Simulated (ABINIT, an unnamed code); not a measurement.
# Excitons of KBr (Fm-3m): kernels and approximations, part 2 of 4

Wanted: excitons and ε₂ of KBr (Fm-3m), with cost.

ABINIT 10.8.3 and the unnamed code; LDA and many-body steps on it, plane waves. Known limits of the many-body steps: not at the basis limit; no spin-orbit coupling; bindings not settled in the k mesh.

So far. Step 4 (Self-energy, 4×4×4 mesh, 72 bands, screening to 119.7 …): The gap on the mesh goes from 4.03 eV to 6.72 eV, a correction of +2.69 eV. Step 5 (Excitons): The lowest state lies at 5.665 eV, 1.053 eV under the direct gap.

## 6. Triplet (no exchange term)

Level of this step: Bethe-Salpeter equation on LDA with a scissors shift, plane waves, norm-conserving pseudopotentials (ABINIT).

Input file run.abi:

```
acell 3*1.0 Angstrom
rprim 
  0.000000000000 3.300000000000 3.300000000000
  3.300000000000 -0.000000000000 3.300000000000
  3.300000000000 3.300000000000 0.000000000000
ntypat 2
znucl 19 35
natom 2
typat 1 2
xred 
  0.000000000000 0.000000000000 0.000000000000
  0.500000000000 0.500000000000 0.500000000000
pp_dirpath "pseudos"
pseudos "K.upf, Br.upf"
ecut 32
ngkpt 4 4 4
nshiftk 1
shiftk 0 0 0
kptopt 1
chksymbreak 0
istwfk *1
occopt 1
irdwfk 1
optdriver 99
bs_calctype 1
mbpt_sciss 2.686 eV
bs_loband 6
nband 10
bs_exchange_term 0
bs_coulomb_term 11
bs_coupling 0
bs_algorithm 1
bs_freq_mesh 0 11 0.1 eV
zcut 0.15 eV
ecuteps 4
ecutwfn 16
inclvkb 2
irdscr 1
indata_prefix "in"
outdata_prefix "out"
tmpdata_prefix "tmp"
```

Launch:

```bash
> OMP_NUM_THREADS=1 mpirun -n 4 abinit run.abi > log
```

Numbers of over 12 decimals in the logs are rounded to 6 here.

The log of the run:

```text
.Version 10.8.3 of ABINIT. v10.8.2 released Aug 2026.

 Symmetries : space group Fm -3 m (#225); Bravais cF (face-center cubic)
[... echo of the input left out ...]
== DATASET  1 ==================================================================
-   mpi_nproc: 4, omp_nthreads: 1 (-1 if OMP is not activated)

--- !DatasetInfo
iteration_state: {dtset: 1, }
dimensions: {natom: 2, nkpt: 8, mband: 10, nsppol: 1, nspinor: 1, nspden: 1, mpw: 1524, }
cutoff_energies: {ecut:  16.0, pawecutdg:  -1.0, }
electrons: {nelect:   1.60000000E+01, charge:   0.00000000E+00, occopt:   1.00000000E+00, tsmear:   1.00000000E-02, }

 Exciton: Calculation of dielectric properties by solving the Bethe-Salpeter equation
 in frequency domain and reciprocal space on a transitions basis set.
 Based on a program developed by L. Reining, V. Olevano, F. Sottile,
 S. Albrecht, and G. Onida. Incorporated in ABINIT by M. Giantomassi.

.Using double precision arithmetic ; gwpc =  8

[... cell and pseudopotentials left out ...]
--------------------------------------------------------------------------------

 ==== K-mesh for the wavefunctions ====
 Number of points in the irreducible wedge :     8
[... list of points left out ...]
 Together with 48 symmetry operations and time-reversal symmetry
 yields    64 points in the full Brillouin Zone.

 ==== Q-mesh for the screening function ====
 Number of points in the irreducible wedge :     8
[... list of points left out ...]
 Together with 48 symmetry operations and time-reversal symmetry
 yields    64 points in the full Brillouin Zone.

 vcoul_init : cutoff-mode = AUXILIARY_FUNCTION
 q-points for optical limit:   1
     1)      0.000010    0.000020    0.000030
 setmesh: FFT mesh size selected  =    24x   24x   24
[...]
average of density, n =  0.032983
 r_s =    1.9344
 omega_plasma =   17.5185 [eV]

. Writing resonant excitonic Hamiltonian on file out_BSR; file size=   0.00 [Gb].
 Direct diagonalization of the resonant excitonic Hamiltonian, Matrix size= 384
. Using LAPACK sequential version.
 Excitonic eigenvalues in eV up to n=   32
   5.63063   5.63382   5.63428   6.65123   6.66776   6.67051   7.14828   7.15096
   7.15223   7.16024   7.16487   7.22177   7.22387   7.22785   7.24086   7.24891
   7.25294   7.27876   7.28015   7.40551   7.42904   7.43569   7.45178   7.45236
   7.45472   7.46172   7.46479   7.46564   7.47853   7.47986   7.48315   7.48506

 First excitonic eigenvalue=    5.63 [eV]
 Last  excitonic eigenvalue=   10.94 [eV]

 GW  direct gap       6.72  0.00 [eV]
 EXC direct gap       5.63  0.00 [eV]
 EXC binding energy   1.09  0.00 [eV]

 Excitonic eigenvalues up to the GW energy gap [eV]
  1 (  5.63  0.00)
  2 (  5.63  0.00)
  3 (  5.63  0.00)
  4 (  6.65  0.00)
  5 (  6.67  0.00)
  6 (  6.67  0.00)

 Macroscopic dielectric function:
 omega [eV] <KS_RPA_nlf>  <GW_RPA_nlf>  <BSE>
   0.0000   1.9217   0.0000   1.6461   0.0000   1.8320   0.0000
   0.1000   1.9219   0.0007   1.6462   0.0002   1.8321   0.0005
   0.2000   1.9227   0.0015   1.6464   0.0005   1.8327   0.0011
[...]
0.8000   1.9378   0.0062   1.6513   0.0020   1.8434   0.0044
   0.9000   1.9422   0.0070   1.6527   0.0022   1.8465   0.0050

 Writing KS-RPA macroscopic dielectric function without local fields to file: out_RPA_NLF_MDF
 Writing GW-RPA macroscopic dielectric function without local fields to file: out_GW_NLF_MDF
 Writing EXC Macroscopic dielectric function to file: out_EXC_MDF

== END DATASET(S) ==============================================================
================================================================================

 -outvars: echo values of variables after computation  --------
           etotal      0.0000000000E+00
            nband          10
             nkpt           8
          spgroup         225
 [... the other variables as echoed above ...]

 Calculation completed.
```

Hardware: 4 MPI ranks of Intel Xeon Platinum 8375C at 2.90GHz (Ice Lake), shared host.

The lowest triplet lies at 5.631 eV; without spin-orbit coupling triplets are dark, so no spectrum is read.

## 7. Beyond Tamm-Dancoff

Edit run.abi of step 6 so:

```diff
@@ -28,5 +28,5 @@
 nband 10
-bs_exchange_term 0
+bs_exchange_term 1
 bs_coulomb_term 11
-bs_coupling 0
+bs_coupling 1
 bs_algorithm 1
```

The log of the run:

```text
.Version 10.8.3 of ABINIT. v10.8.2 released Aug 2026.

 Symmetries : space group Fm -3 m (#225); Bravais cF (face-center cubic)
[... echo of the input left out ...]
== DATASET  1 ==================================================================
-   mpi_nproc: 4, omp_nthreads: 1 (-1 if OMP is not activated)

--- !DatasetInfo
iteration_state: {dtset: 1, }
dimensions: {natom: 2, nkpt: 8, mband: 10, nsppol: 1, nspinor: 1, nspden: 1, mpw: 1524, }
cutoff_energies: {ecut:  16.0, pawecutdg:  -1.0, }
electrons: {nelect:   1.60000000E+01, charge:   0.00000000E+00, occopt:   1.00000000E+00, tsmear:   1.00000000E-02, }

 Exciton: Calculation of dielectric properties by solving the Bethe-Salpeter equation
 in frequency domain and reciprocal space on a transitions basis set.
 Based on a program developed by L. Reining, V. Olevano, F. Sottile,
 S. Albrecht, and G. Onida. Incorporated in ABINIT by M. Giantomassi.

.Using double precision arithmetic ; gwpc =  8

[... cell and pseudopotentials left out ...]
--------------------------------------------------------------------------------

 ==== K-mesh for the wavefunctions ====
 Number of points in the irreducible wedge :     8
[... list of points left out ...]
 Together with 48 symmetry operations and time-reversal symmetry
 yields    64 points in the full Brillouin Zone.

 ==== Q-mesh for the screening function ====
 Number of points in the irreducible wedge :     8
[... list of points left out ...]
 Together with 48 symmetry operations and time-reversal symmetry
 yields    64 points in the full Brillouin Zone.

 vcoul_init : cutoff-mode = AUXILIARY_FUNCTION
 q-points for optical limit:   1
     1)      0.000010    0.000020    0.000030
 setmesh: FFT mesh size selected  =    24x   24x   24
[...]
q = (  1.146047  0.000000  0.000000) [r.l.u.]
 q = (  0.000000  1.146047  0.000000) [r.l.u.]
 q = (  0.000000  0.000000  1.146047) [r.l.u.]
 q = (  0.000000  0.992506  0.992506) [r.l.u.]
 q = (  0.992506  0.000000  0.992506) [r.l.u.]
 q = (  0.992506  0.992506  0.000000) [r.l.u.]
 Number of electrons calculated from density =   15.9975; Expected =   16.0000
 average of density, n =  0.032983
 r_s =    1.9344
 omega_plasma =   17.5185 [eV]

. Writing resonant excitonic Hamiltonian on file out_BSR; file size=   0.00 [Gb].
. Writing coupling excitonic Hamiltonian on file out_BSC; file size=   0.00 [Gb].
. Direct diagonalization of the full excitonic Hamiltonian, Matrix size= 768
. Using LAPACK sequential version to solve FHv = ev with H positive definite.
 First excitonic eigenvalue:    5.67 [eV].
 Last  excitonic eigenvalue:   11.04 [eV].

 GW  direct gap       6.72  0.00 [eV]
 EXC direct gap       5.67  0.00 [eV]
 EXC binding energy   1.05  0.00 [eV]

 Excitonic eigenvalues up to the GW energy gap [eV]
385 (  5.67  0.00)
386 (  5.67  0.00)
387 (  5.67  0.00)

 Macroscopic dielectric function:
 omega [eV] <KS_RPA_nlf>  <GW_RPA_nlf>  <BSE>
   0.0000   1.9217   0.0000   1.6461   0.0000   1.7855  -0.0000
   0.1000   1.9219   0.0007   1.6462   0.0002   1.7856   0.0005
   0.2000   1.9227   0.0015   1.6464   0.0005   1.7861   0.0009
[...]
0.8000   1.9378   0.0062   1.6513   0.0020   1.7956   0.0039
   0.9000   1.9422   0.0070   1.6527   0.0022   1.7984   0.0044

 Writing KS-RPA macroscopic dielectric function without local fields to file: out_RPA_NLF_MDF
 Writing GW-RPA macroscopic dielectric function without local fields to file: out_GW_NLF_MDF
 Writing EXC Macroscopic dielectric function to file: out_EXC_MDF

== END DATASET(S) ==============================================================
================================================================================

 -outvars: echo values of variables after computation  --------
           etotal      0.0000000000E+00
            nband          10
             nkpt           8
          spgroup         225
 [... the other variables as echoed above ...]

 Calculation completed.
```

Numbers from this step:

```yaml
direct_gap_of_the_transition_levels: 6.718 eV
transitions_in_the_window: 384
lowest_state: 5.67 eV
binding_of_the_lowest_state_below_the_direct_gap: 1.048 eV
coulomb_term_of_one_mesh_cell: 0.9842 eV
```

The binding is 1.1 times the screened Coulomb term of one mesh cell (0.98 eV), so it is not shown settled.

The lowest state lies at 5.670 eV, 1.048 eV under the direct gap.

Mean over the three Cartesian directions of q; broadening 0.15 eV; transition window only. Limits: finite bands, cutoff and mesh; no spin-orbit coupling; exciton not shown settled in the k mesh. The ε₂ by photon energy; read off at these points:

```
photon energy (eV)      BSE  no electron-hole interaction  Kohn-Sham, no shift
              0.00        0                             0                    0
              0.30   0.0014                        7.0e-4               0.0022
              0.60   0.0029                        0.0015               0.0046
              0.90  0.00443                        0.0022                0.007
              1.20  0.00603                         0.003               0.0098
              1.50  0.00783                        0.0038                0.013
              1.80  0.00987                        0.0047               0.0168
              2.10   0.0123                        0.0057               0.0215
              2.40    0.015                        0.0068               0.0278
              2.70   0.0183                         0.008               0.0368
              2.90   0.0210                        0.0089               0.0455
              3.20   0.0260                        0.0104               0.0672
              3.50   0.0325                        0.0122                0.120
              3.80   0.0415                        0.0142                0.359
              4.10   0.0548                        0.0168                0.924
              4.40   0.0761                        0.0199                0.261
              4.70    0.115                         0.024                0.235
              5.00    0.203                        0.0294                0.390
              5.30    0.510                        0.0372                 1.20
              5.60     2.62                        0.0492                  3.2
              5.70     3.07                        0.0550                 3.20
              5.90     1.11                        0.0715                 2.01
              6.20    0.635                         0.127                 1.38
              6.50     1.48                         0.389                 3.56
              6.80     5.17                         0.867                 4.33
              7.10     1.23                         0.256                 2.60
              7.40     1.57                         0.240                 2.10
              7.70     1.83                         0.406                 3.58
              8.00     3.06                          1.30                 1.58
              8.10     3.15                          2.29                 1.42
              8.20     2.80                          3.26                 1.20
              8.50     1.88                          2.57                0.352
              8.80     1.24                          1.26                0.177
              9.10     1.36                          2.85                0.112
              9.40     1.90                          5.34               0.0795
              9.50     1.98                          4.22               0.0719
              9.70     1.07                          3.05               0.0598
             10.00    0.595                          2.12               0.0469
             10.30    0.192                          3.25               0.0378
             10.60    0.105                          1.97               0.0312
             10.90   0.0704                          1.14               0.0262
```

## 8. RPA with local fields (no direct term)

Edit run.abi of step 7 so:

```diff
@@ -27,8 +27,8 @@
 bs_loband 6
-nband 10
+nband 14
 bs_exchange_term 1
-bs_coulomb_term 11
-bs_coupling 1
-bs_algorithm 1
-bs_freq_mesh 0 11 0.1 eV
+bs_coulomb_term 0
+bs_coupling 0
+bs_algorithm 2
+bs_freq_mesh 0 13 0.1 eV
 zcut 0.15 eV
@@ -38,2 +38,4 @@
 irdscr 1
+bs_haydock_niter 300
+bs_haydock_tol -0.02 0
 indata_prefix "in"
```

The log of the run:

```text
.Version 10.8.3 of ABINIT. v10.8.2 released Aug 2026.

 Symmetries : space group Fm -3 m (#225); Bravais cF (face-center cubic)
[... echo of the input left out ...]
== DATASET  1 ==================================================================
-   mpi_nproc: 4, omp_nthreads: 1 (-1 if OMP is not activated)

--- !DatasetInfo
iteration_state: {dtset: 1, }
dimensions: {natom: 2, nkpt: 8, mband: 14, nsppol: 1, nspinor: 1, nspden: 1, mpw: 1524, }
cutoff_energies: {ecut:  16.0, pawecutdg:  -1.0, }
[...]
0.1000   2.4958   0.0009   2.0909   0.0003   2.0045   0.0003
   0.2000   2.4967   0.0019   2.0913   0.0007   2.0048   0.0005
[...]
0.8000   2.5159   0.0078   2.0980   0.0027   2.0103   0.0022
   0.9000   2.5215   0.0089   2.0999   0.0031   2.0119   0.0025

== END DATASET(S) ==============================================================
================================================================================

 -outvars: echo values of variables after computation  --------
           etotal      0.0000000000E+00
            nband          14
             nkpt           8
          spgroup         225
 [... the other variables as echoed above ...]

 Calculation completed.
```

This step gave:

```
direct gap of the transition levels : 6.718 eV
transitions in the window           : 1152
```

## 9. Dielectric constant by perturbation theory

This step: unnamed code; DFT, LDA, linear response to an electric field, plane waves, PAW.

ε∞ sets how strongly the crystal screens. Perturbation theory gives it with local fields and without a sum over empty bands.

Input file input.yaml:

```yaml
crystal:
  lattice:
    - [0.0, 3.3, 3.3]
    - [3.3, 0.0, 3.3]
    - [3.3, 3.3, 0.0]
  atoms:
    - { symbol: K, position: [0.0, 0.0, 0.0] }
    - { symbol: Br, position: [0.5, 0.5, 0.5] }
kpoints:
  mp_grid: { grid: [6, 6, 6] }
hamiltonian:
  xc: lda
scf:
  occupations: { method: fixed }
dielectric: {}
```

Launch:

```bash
> dft run input.yaml --threads 4 --pin off --max-ram 7372MiB --backend cpu --events-out ev --progress --plain --runs-dir out
```

The log of the run:

```text
Engine: dft, x86_64-unknown-linux-gnu
Pseudopotentials: kind: paw
Pseudopotential: K, paw, valence charge 9, recommended cutoff 420 eV (normal), K.paw
Pseudopotential: Br, paw, valence charge 7, recommended cutoff 420 eV (normal), Br.paw
Functional definition: SPW92
  exchange = slater_x
  correlation = pw_c
Crystal: 2 atoms, lattice volume = 71.874 Å³
[...]
site 0:
         1.12487   -0.00000    0.00000
        -0.00000    1.12487    0.00000
         0.00000    0.00000    1.12487
    site 1:
        -1.12487    0.00000   -0.00000
         0.00000   -1.12487   -0.00000
        -0.00000   -0.00000   -1.12487
  Z* charge neutrality: 2.338e-4 e pre-enforcement
  solved inside a basis spanned on kpoints, on 6×6×6 k-points, its susceptibility summed on 10×10×10: ε∞ is read to err by 5.2e-3, Z* by 9.5e-3 e (field_mesh: kpoints solves on kpoints); Z* is corrected for what the basis lacks
[key lines of the parts left out:]
SCF converged after 8 iterations
Free energy (F): -4193.596833 eV
Fermi energy:    0.787098 eV
```

The job ended after 4.2 s (4 threads; peak memory 0.47 GiB; 15 s of CPU time).

The field response gives a mean ε∞ of 2.63, which the model screening below takes as its input.

(Part 2 of 4 ends here.)

[Paths, hosts, dates, memory and timing lines, banners, echoed tables and standing remarks are left out of the program output.]

[Logs are printed without paths, hosts, clocks, repeated set-up lines and the standing remarks that a program may print on its own settings, such as how far it seeks lower states.]

[Runs of the session that timed out or met a known fault of the program may be left out.]

[Hosts, paths, dates, database ids (printed as entryN), source tags and the programs' standing remarks are cut or masked in the printed files.]

[G0W0 gaps are taken among the corrected bands and points alone; a level outside them can change the order at an edge.]

[Where the unnamed code stands beside ABINIT at settings called matched, ABINIT's density can come from a denser mesh and the files from another edition; pairs whose starting gaps differed by over 0.03 eV were left out, so agreement reads better than it is.]
